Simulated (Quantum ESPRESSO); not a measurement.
# RbBr (Fm-3m): phonons by level of theory, part 3 of 4

Aim: how far do the phonons of RbBr (Fm-3m) hang on the functional and the potentials?

Quantum ESPRESSO 7.5; DFT LDA, scalar-relativistic, plane waves, PseudoDojo norm-conserving pseudopotentials.

So far, mean static dielectric tensor (ions relaxed, fixed cell): step 6 (modes with the sum rule) 4.85.

The database entry behind the starting cell differs from later determinations by our own check (about 0.5 % short), so it need not match the best structure at ambient conditions.

## (9) Ground state, PBE, PseudoDojo NC

Level of this step: DFT PBE, scalar-relativistic, plane waves, PseudoDojo norm-conserving pseudopotentials (Quantum ESPRESSO).

Contents of scf.in:

```
 &control
    calculation='scf',
    prefix='x',
    outdir='./tmp',
    pseudo_dir='./pseudo',
    tprnfor=.true.,
    tstress=.true.,
 /
 &system
    ibrav=0,
    nat=2,
    ntyp=2,
    ecutwfc=46.0,
    occupations='fixed',
    nbnd=10,
 /
 &electrons
    conv_thr=1.0d-12,
    mixing_beta=0.7,
    electron_maxstep=100,
 /
ATOMIC_SPECIES
 Rb     85.4678  Rb.upf
 Br     79.9040  Br.upf
CELL_PARAMETERS angstrom
     0.000000000    3.507479370    3.507479370
     3.507479370    0.000000000    3.507479370
     3.507479370    3.507479370    0.000000000
ATOMIC_POSITIONS crystal
 Rb     0.000000000   0.000000000   0.000000000
 Br     0.500000000   0.500000000   0.500000000
K_POINTS automatic
 6 6 6 0 0 0
```

Started as:

```bash
$ OMP_NUM_THREADS=1 mpirun -n 4 pw.x -nk 4 -in scf.in > scf.out
```

What it wrote:

```text
[banners, grids, parts of the stress and lines that vanish by symmetry left out]
[banner, memory and clock lines left out]
Program PWSCF v.7.5

[...]
kinetic-energy cutoff     =      46.0000  Ry
     charge density cutoff     =     184.0000  Ry
     scf convergence threshold =      1.0E-12
[...]
Exchange-correlation= PBE
                           (   1   4   3   4   0   0   0)
[...]
48 Sym. Ops., with inversion, found
[...]
number of k points=    16
[...]
End of self-consistent calculation
[...]
highest occupied, lowest unoccupied level (ev):     0.8149    5.0090
!    total energy              =     -85.73388865 Ry
[...]
convergence has been achieved in  11 iterations
[...]
atom    1 type  1   force =    -0.00000000   -0.00000000    0.00000000
     atom    2 type  2   force =    -0.00000000    0.00000000   -0.00000000
     Total force =     0.000000     Total SCF correction =     0.000000
[...]
total   stress  (Ry/bohr**3)                   (kbar)     P=       -0.24
[...]
XML data file, charge density, pseudopotentials, collected wavefunctions
```

The job ended after 6.1 s (4 MPI ranks of Intel Xeon at 2.70GHz, shared host).

Read from the output:

```yaml
pressure: -0.02400 GPa
```

## (10) Zone-centre response, PBE, PseudoDojo NC

It starts from a fresh copy of the ground state of step 9.

Contents of ph.in:

```
phonons
 &inputph
    prefix='x',
    outdir='./tmp',
    fildyn='g.dyn',
    tr2_ph=1.0d-18,
    epsil=.true.,
 /
0.000000000000 0.000000000000 0.000000000000
```

Started as:

```bash
$ OMP_NUM_THREADS=1 mpirun -n 4 ph.x -nk 4 -in ph.in > ph.out
```

What it wrote:

```text
[banners, grids, parts of the stress and lines that vanish by symmetry left out]
[banner, memory and clock lines left out]
Program PHONON v.7.5

[...]
Exchange-correlation= PBE
                           (   1   4   3   4   0   0   0)
[...]
kinetic-energy cut-off    =      46.0000  Ry
     charge density cut-off    =     184.0000  Ry
     convergence threshold     =      1.0E-18
[...]
Exchange-correlation= PBE
                           (   1   4   3   4   0   0   0)
[...]
q = (   0.0000000   0.0000000   0.0000000 )
     49 Sym.Ops. (with q -> -q+G )
     G cutoff =  409.5209  (  24597 G-vectors)     FFT grid: ( 45, 45, 45)
     number of k points=    16
[...]
Mode symmetry, O_h (m-3m)  point group:
[...]
Dielectric constant
[...]
End of electric fields calculation
          Dielectric constant in cartesian axis
          (       2.463484582      -0.000000000      -0.000000000 )
[...]
Ey  (       -0.00000        1.16434       -0.00000 )
      Ez  (       -0.00000       -0.00000        1.16434 )
           atom    2  Br    Mean Z*:       -1.16586
      Ex  (       -1.16586       -0.00000       -0.00000 )
      Ey  (       -0.00000       -1.16586       -0.00000 )
      Ez  (       -0.00000       -0.00000       -1.16586 )
          Effective charges Sum: Mean:       -0.00152
[...]
Effective charges (d Force / dE) in cartesian axis with asr applied:
           atom    1  Rb    Mean Z*:        1.16510
[...]
atom    2  Br    Mean Z*:       -1.16510
[...]
q = (    0.000000000   0.000000000   0.000000000 )
[...]
freq (    1) =      -0.041271 [THz] =      -1.376638 [cm-1]
     freq (    2) =      -0.041271 [THz] =      -1.376638 [cm-1]
     freq (    3) =      -0.041271 [THz] =      -1.376638 [cm-1]
     freq (    4) =       2.284214 [THz] =      76.193180 [cm-1]
     freq (    5) =       2.284214 [THz] =      76.193180 [cm-1]
     freq (    6) =       2.284214 [THz] =      76.193180 [cm-1]
[...]
Mode symmetry, O_h (m-3m)  point group:
     freq (   1-   3) =         -1.4  [cm-1]   --> T_1u G_15  G_4- I
     freq (   4-   6) =         76.2  [cm-1]   --> T_1u G_15  G_4- I
```

Elapsed: 79 s, on 4 MPI ranks.

This step gave:

```
miss of the charge sum rule                                       : 0.001520 e
largest acoustic frequency at the zone centre before the sum rule : -1.38 cm⁻¹
highest optical zone-centre mode (no LO-TO term)                  : 76.19 cm⁻¹
lowest optical zone-centre mode                                   : 76.19 cm⁻¹
mean high-frequency dielectric constant                           : 2.463
largest Born charge in size (third of the trace)                  : 1.166 e
```

Born charge (rows field, columns displacement), before the sum rule (e), principal values of the symmetric part by kind of site:

| atom | atoms with these values | low | middle | high | mean |
| --- | --- | --- | --- | --- | --- |
| Rb1 | 1 | 1.16 | 1.16 | 1.16 | 1.16 |
| Br2 | 1 | -1.17 | -1.17 | -1.17 | -1.17 |

In full for Rb1:

```
1.16 0.00 0.00
0.00 1.16 0.00
0.00 0.00 1.16
```

The acoustic modes at Γ come out as far as 1.4 cm⁻¹ from zero, where they should vanish, a small numerical error; the Born charges miss their sum rule by 0.0015 e, which is good.

## (11) Zone-centre analysis, PBE, PseudoDojo NC

Contents of dynmat.in:

```
 &input
    fildyn='g.dyn',
    asr='simple',
    fileig='dynmat.eig',
    lperm=.true.,
 /
```

Started as:

```bash
$ dynmat.x -in dynmat.in > dynmat.out
```

What it wrote:

```text
[banners, grids, parts of the stress and lines that vanish by symmetry left out]
[banner, memory and clock lines left out]
Program DYNMAT v.7.5

     Reading Dynamical Matrix from file g.dyn
     ...Force constants read
     ...epsilon and Z* read
     A direction for q was not specified:TO-LO splitting will be absent

     Polarizability (A^3 units)
     multiply by 0.672121 for Clausius-Mossotti correction
        10.050639   -0.000000   -0.000000
        -0.000000   10.050639   -0.000000
[...]
IR activities are in (D/A)^2/amu units

# mode   [cm-1]    [THz]      IR
    1     -0.00   -0.0000    0.0000
    2      0.00    0.0000    0.0000
    3      0.00    0.0000    0.0000
    4     76.21    2.2846    0.7584
    5     76.21    2.2846    0.7584
    6     76.21    2.2846    0.7584

Electronic dielectric permittivity tensor (relative, adimensional)
[...]
... with zone-center polar mode contributions
[...]
0.000000    5.690829   -0.000000
         0.000000   -0.000000    5.690829
```

Elapsed: 0.75 s, on 1 thread.

This step gave:

```
highest optical zone-centre mode (no LO-TO term) : 76.21 cm⁻¹
lowest optical zone-centre mode                  : 76.21 cm⁻¹
mean static dielectric constant                  : 5.691
```

Unit eigenvectors of the mass-weighted matrix after the sum rule; no LO-TO term. Modes at Γ, with each element's share of the kinetic energy:

| mode | frequency (cm⁻¹) | symmetry | Rb % | Br % |
| --- | --- | --- | --- | --- |
| 1 | 0.0 | acoustic | 52 | 48 |
| 2 | 0.0 | acoustic | 52 | 48 |
| 3 | 0.0 | acoustic | 52 | 48 |
| 4 | 76.2 | T1u | 48 | 52 |
| 5 | 76.2 | T1u | 48 | 52 |
| 6 | 76.2 | T1u | 48 | 52 |

With PBE and PseudoDojo NC the highest optical mode lies at 76 cm⁻¹, -23.4 % from the first level, in a cell 16.5 % larger.

## (12) A frozen mode, PBE, PseudoDojo NC

The atoms are moved along one mode, by 0.015 Å at most in any Cartesian component, and the restoring forces give its frequency without the response code: a check of the response kernel of this functional.

Contents of frozen.in:

```
 &control
    calculation='scf',
    prefix='x',
    outdir='./tmp',
    pseudo_dir='./pseudo',
    tprnfor=.true.,
 /
 &system
    ibrav=0,
    nat=2,
    ntyp=2,
    ecutwfc=46.0,
    occupations='fixed',
    nbnd=10,
 /
 &electrons
    conv_thr=1.0d-11,
    mixing_beta=0.7,
    electron_maxstep=100,
 /
ATOMIC_SPECIES
 Rb     85.4678  Rb.upf
 Br     79.9040  Br.upf
CELL_PARAMETERS angstrom
     0.000000000    3.507479370    3.507479370
     3.507479370    0.000000000    3.507479370
     3.507479370    3.507479370    0.000000000
ATOMIC_POSITIONS crystal
 Rb    -0.002636160   0.002636160  -0.001361845
 Br     0.502819730   0.497180270   0.501456845
K_POINTS automatic
 6 6 6 0 0 0
```

Started as:

```bash
$ OMP_NUM_THREADS=1 mpirun -n 4 pw.x -nk 4 -in frozen.in > frozen.out
```

What it wrote:

```text
[banners, grids, parts of the stress and lines that vanish by symmetry left out]
[banner, memory and clock lines left out]
Program PWSCF v.7.5

     Message from routine setup:
     using ibrav=0 with symmetry is DISCOURAGED, use correct ibrav instead

     G-vector sticks info

     bravais-lattice index     =            0
     lattice parameter (alat)  =       9.3737  a.u.
     unit-cell volume          =     582.3874 (a.u.)^3
     number of atoms/cell      =            2
     number of atomic types    =            2
     number of electrons       =        16.00
     number of Kohn-Sham states=           10
     kinetic-energy cutoff     =      46.0000  Ry
     charge density cutoff     =     184.0000  Ry
     scf convergence threshold =      1.0E-11
     mixing beta               =       0.7000
     number of iterations used =            8  plain     mixing
     Exchange-correlation= PBE
                           (   1   4   3   4   0   0   0)

     celldm(1)=   9.373656  celldm(2)=   0.000000  celldm(3)=   0.000000
     celldm(4)=   0.000000  celldm(5)=   0.000000  celldm(6)=   0.000000

     crystal axes: (cart. coord. in units of alat)
               a(1) = (   0.000000   0.707107   0.707107 )
               a(2) = (   0.707107   0.000000   0.707107 )
               a(3) = (   0.707107   0.707107   0.000000 )

     reciprocal axes: (cart. coord. in units 2 pi/alat)
               b(1) = ( -0.707107  0.707107  0.707107 )
               b(2) = (  0.707107 -0.707107  0.707107 )
               b(3) = (  0.707107  0.707107 -0.707107 )

     PseudoPot. # 1 for Rb read from file:
     ./pseudo/Rb.upf
     Pseudo is Norm-conserving + core correction, Zval =  9.0
     Using radial grid of 2296 points,  7 beta functions with:
                l(1) =   0
                l(2) =   0
                l(3) =   1
                l(4) =   1
                l(5) =   2
                l(6) =   2
                l(7) =   3

     PseudoPot. # 2 for Br read from file:
     ./pseudo/Br.upf
     Pseudo is Norm-conserving + core correction, Zval =  7.0
     Using radial grid of 1098 points,  6 beta functions with:
                l(1) =   0
                l(2) =   0
                l(3) =   1
                l(4) =   1
                l(5) =   2
                l(6) =   2

     atomic species   valence    mass     pseudopotential
     Rb                9.00    85.46780     Rb( 1.00)
     Br                7.00    79.90400     Br( 1.00)

      2 Sym. Ops. (no inversion) found

   Cartesian axes

     site n.     atom                  positions (alat units)
         1        Rb     tau(   1) = (   0.0009011  -0.0028270  -0.0000000  )
         2        Br     tau(   2) = (   0.7061431   0.7101308   0.7071068  )

     number of k points=    68
                       cart. coord. in units 2pi/alat
        k(    1) = (   0.0000000   0.0000000   0.0000000), wk =   0.0092593
        k(    2) = (   0.1178511   0.1178511  -0.1178511), wk =   0.0370370
        k(    3) = (   0.2357023   0.2357023  -0.2357023), wk =   0.0370370
        [... further k-points left out ...]

     Dense  grid:    24597 G-vectors     FFT dimensions: (  45,  45,  45)

     Initial potential from superposition of free atoms

     starting charge      15.9752, renormalised to      16.0000
     Starting wfcs are    9 randomized atomic wfcs +    1 random wfcs

     per-process dynamical memory:    30.0 Mb

     Self-consistent Calculation

     iteration #  1     ecut=    46.00 Ry     beta= 0.70
     Davidson diagonalization with overlap
     ethr =  1.00E-02,  avg # of iterations =  6.7

     Threshold (ethr) on eigenvalues was too large:
     Diagonalizing with lowered threshold

     Davidson diagonalization with overlap
     ethr =  3.85E-04,  avg # of iterations =  3.3

     total energy              =     -85.71376054 Ry
     estimated scf accuracy    <       0.05993085 Ry

     iteration #  2     ecut=    46.00 Ry     beta= 0.70
     Davidson diagonalization with overlap
     ethr =  3.75E-04,  avg # of iterations =  2.7

     total energy              =     -85.73106956 Ry
     estimated scf accuracy    <       0.01347566 Ry

     iteration #  3     ecut=    46.00 Ry     beta= 0.70
     Davidson diagonalization with overlap
     ethr =  8.42E-05,  avg # of iterations =  3.0

     total energy              =     -85.73378907 Ry
     estimated scf accuracy    <       0.00028517 Ry

     iteration #  4     ecut=    46.00 Ry     beta= 0.70
     Davidson diagonalization with overlap
     ethr =  1.78E-06,  avg # of iterations =  6.5

     total energy              =     -85.73385346 Ry
     estimated scf accuracy    <       0.00002481 Ry

     iteration #  5     ecut=    46.00 Ry     beta= 0.70
     Davidson diagonalization with overlap
     ethr =  1.55E-07,  avg # of iterations =  2.0

     total energy              =     -85.73385787 Ry
     estimated scf accuracy    <       0.00000103 Ry

     iteration #  6     ecut=    46.00 Ry     beta= 0.70
     Davidson diagonalization with overlap
     ethr =  6.44E-09,  avg # of iterations =  3.7

     total energy              =     -85.73385846 Ry
     estimated scf accuracy    <       0.00000045 Ry

     iteration #  7     ecut=    46.00 Ry     beta= 0.70
     Davidson diagonalization with overlap
     ethr =  2.82E-09,  avg # of iterations =  2.0

     total energy              =     -85.73385856 Ry
     estimated scf accuracy    <          9.5E-10 Ry

     iteration #  8     ecut=    46.00 Ry     beta= 0.70
     Davidson diagonalization with overlap
     ethr =  5.93E-12,  avg # of iterations =  4.9

     total energy              =     -85.73385856 Ry
     estimated scf accuracy    <          2.5E-10 Ry

     iteration #  9     ecut=    46.00 Ry     beta= 0.70
     Davidson diagonalization with overlap
     ethr =  1.58E-12,  avg # of iterations =  2.0

     End of self-consistent calculation

          k = 0.0000 0.0000 0.0000 (  3119 PWs)   bands (ev):

   -23.7588 -11.3029  -7.8242  -7.8242  -7.8242   0.8146   0.8146   0.8146
     5.0090   8.0744

          k = 0.1179 0.1179-0.1179 (  3077 PWs)   bands (ev):

   -23.7572 -11.3101  -7.8262  -7.8259  -7.8162   0.5479   0.7364   0.7366
     5.6030   7.9293

     [... levels at further k-points left out ...]

     highest occupied, lowest unoccupied level (ev):     0.8146    5.0090

!    total energy              =     -85.73385856 Ry
     estimated scf accuracy    <          4.9E-12 Ry

     The total energy is the sum of the following terms:
     one-electron contribution =     -21.45402346 Ry
     hartree contribution      =      15.45845746 Ry
     xc contribution           =     -24.42001393 Ry
     ewald contribution        =     -55.31827863 Ry

     convergence has been achieved in   9 iterations

     Forces acting on atoms (cartesian axes, Ry/au):

     atom    1 type  1   force =    -0.00031653    0.00099715    0.00000000
     atom    2 type  2   force =     0.00031653   -0.00099715   -0.00000000

     Total force =     0.001480     Total SCF correction =     0.000001

     XML data file, charge density, pseudopotentials, collected wavefunctions
```

It took 15 s on 4 MPI ranks.

This step gave:

```yaml
frequency_from_the_forces: 76.3 cm⁻¹
frequency_from_linear_response: 76.2 cm⁻¹
```

The forces give 76.3 cm⁻¹ against 76.2 cm⁻¹ from linear response after the sum rule.

## (13) Modes along a direction of q (0 0 1)

Contents of dynmat.in:

```
 &input
    fildyn='g.dyn',
    asr='simple',
    fileig='dynmat.eig',
    q(1)=0.0,
    q(2)=0.0,
    q(3)=1.0,
 /
```

Started as:

```bash
$ dynmat.x -in dynmat.in > dynmat.out
```

What it wrote:

```text
[banner, memory and clock lines left out]
Program DYNMAT v.7.5

     Reading Dynamical Matrix from file g.dyn
     ...Force constants read
     ...epsilon and Z* read

     Polarizability (A^3 units)
     multiply by 0.672121 for Clausius-Mossotti correction
        10.050639   -0.000000   -0.000000
        -0.000000   10.050639   -0.000000
        -0.000000   -0.000000   10.050639

     IR activities are in (D/A)^2/amu units

# mode   [cm-1]    [THz]      IR
    1      0.00    0.0000    0.0000
    2      0.00    0.0000    0.0000
    3      0.00    0.0000    0.0000
    4     76.21    2.2846    0.7584
    5     76.21    2.2846    0.7584
    6    115.83    3.4723    0.7584
```

Run time: 0.7 s. Hardware: 1 thread.

Numbers from this step:

* highest mode moved by the LO-TO term: 115.8 cm⁻¹

Zone-centre frequencies as printed; negative means imaginary. Modes:

| mode | frequency (cm⁻¹) |
| --- | --- |
| 1 | 0 |
| 2 | 0 |
| 3 | 0 |
| 4 | 76.21 |
| 5 | 76.21 |
| 6 | 115.8 |

The field moves one mode, from 76 to 116 cm⁻¹; the others stay.

## (14) Relaxation, PBEsol, PseudoDojo NC

The potential files change with the level, under the same file names as before.

This step: DFT PBEsol, scalar-relativistic, plane waves, PseudoDojo norm-conserving pseudopotentials (Quantum ESPRESSO 7.5).

Contents of relax.in:

```
 &control
    calculation='vc-relax',
    prefix='x',
    outdir='./tmp',
    pseudo_dir='./pseudo',
    tprnfor=.true.,
    tstress=.true.,
    forc_conv_thr=2.0d-05,
    etot_conv_thr=1.0d-07,
    nstep=40,
 /
 &system
    ibrav=0,
    nat=2,
    ntyp=2,
    ecutwfc=55,
    occupations='fixed',
    nbnd=10,
 /
 &electrons
    conv_thr=1.0d-11,
    mixing_beta=0.7,
    electron_maxstep=100,
 /
 &ions
 /
 &cell
    press_conv_thr=0.2,
 /
ATOMIC_SPECIES
 Rb     85.4678  Rb.upf
 Br     79.9040  Br.upf
CELL_PARAMETERS angstrom
     0.000000000    3.333433427    3.333433427
     3.333433427    0.000000000    3.333433427
     3.333433427    3.333433427    0.000000000
ATOMIC_POSITIONS crystal
 Rb     0.000000000   0.000000000   0.000000000
 Br     0.500000000   0.500000000   0.500000000
K_POINTS automatic
 6 6 6 0 0 0
```

Started as:

```bash
$ OMP_NUM_THREADS=1 mpirun -n 4 pw.x -nk 4 -in relax.in > relax.out
```

What it wrote:

```text
[banners, grids, parts of the stress and lines that vanish by symmetry left out]
[banner, memory and clock lines left out]
Program PWSCF v.7.5

[...]
kinetic-energy cutoff     =      55.0000  Ry
     charge density cutoff     =     220.0000  Ry
     scf convergence threshold =      1.0E-11
[...]
energy convergence thresh.=      1.0E-07
     force convergence thresh. =      2.0E-05
     press convergence thresh. =      2.0E-01
     Exchange-correlation= PBESOL
                           (   1   4  10   8   0   0   0)
[...]
48 Sym. Ops., with inversion, found
[...]
number of k points=    16
[...]
End of self-consistent calculation
[...]
highest occupied, lowest unoccupied level (ev):     1.7634    6.1757
!    total energy              =     -85.77464859 Ry
[...]
convergence has been achieved in  10 iterations
[...]
charge density cutoff     =     220.0000  Ry
     scf convergence threshold =      1.0E-13
[...]
press convergence thresh. =      2.0E-01
     Exchange-correlation= PBESOL
                           (   1   4  10   8   0   0   0)
[...]
48 Sym. Ops., with inversion, found
[...]
number of k points=    16
[...]
c_bands:  1 eigenvalues not converged
     c_bands:  1 eigenvalues not converged
[...]
End of self-consistent calculation
[...]
highest occupied, lowest unoccupied level (ev):     1.2015    5.4254
!    total energy              =     -85.77637284 Ry
[...]
convergence has been achieved in  12 iterations
[...]
atom    1 type  1   force =     0.00000000    0.00000000    0.00000000
     atom    2 type  2   force =     0.00000000    0.00000000    0.00000000
     Total force =     0.000000     Total SCF correction =     0.000000
[...]
total   stress  (Ry/bohr**3)                   (kbar)     P=       -0.01
[...]
XML data file, charge density, pseudopotentials, collected wavefunctions
```

Elapsed: 51 s, on 4 MPI ranks; 3.4 min of CPU time.

The steps of the relaxation:

| step | energy less that of the first step (eV) | largest force (eV/Å) | pressure (GPa) | volume (Å³) |
| --- | --- | --- | --- | --- |
| 1 | 0.0000 | 0.0000 | 1.34 | 74.08 |
| 2 | -0.0040 | 0.0000 | 1.20 | 74.59 |
| 3 | -0.0079 | 0.0000 | 1.05 | 75.15 |
| 4 | -0.0129 | 0.0000 | 0.85 | 75.99 |
| 5 | -0.0185 | 0.0000 | 0.55 | 77.27 |
| 6 | -0.0228 | 0.0000 | 0.16 | 79.21 |
| 7 | -0.0233 | 0.0000 | 0.01 | 80.07 |
| 8 | -0.0233 | 0.0000 | 0.00 | 80.13 |
| 9 | -0.0233 | 0.0000 | 0.00 | 80.13 |
| 10 | -0.0235 | 0.0000 | 0.00 | 80.13 |

| conventional cell, symmetrised | before | after | change |
| --- | --- | --- | --- |
| a (Å) | 6.667 | 6.844 | +2.7 % |
| b (Å) | 6.667 | 6.844 | +2.7 % |
| c (Å) | 6.667 | 6.844 | +2.7 % |
| volume (Å³/atom) | 37.04 | 40.07 | +8.2 % |

The relaxed structure:

```cif
data_structure
_symmetry_space_group_name_H-M 'P 1'
_symmetry_Int_Tables_number 1
_cell_length_a 4.8392
_cell_length_b 4.8392
_cell_length_c 4.8392
_cell_angle_alpha 60.000
_cell_angle_beta 60.000
_cell_angle_gamma 60.000
_cell_volume 80.13
loop_
_atom_site_label
_atom_site_type_symbol
_atom_site_fract_x
_atom_site_fract_y
_atom_site_fract_z
_atom_site_occupancy
Rb1 Rb 0.00000 0.00000 0.00000 1
Br2 Br 0.50000 0.50000 0.50000 1
```

This step gave:

- volume per atom: 40.07 Å³
- pressure: -0.001 GPa
- gap on the k-mesh: 4.224 eV

The volume changes by +8.2 % from the cell with which this run began.

[end of part 3 of 4]

[Host names and launcher messages were left out of these logs when they were recorded.]

[Logs are printed without paths, hosts, clocks, repeated set-up lines and the standing remarks that a program may print on its own settings, such as how far it seeks lower states.]

[Hosts, paths, dates, database ids (printed as entryN), source tags and the programs' standing remarks are cut or masked in the printed files.]
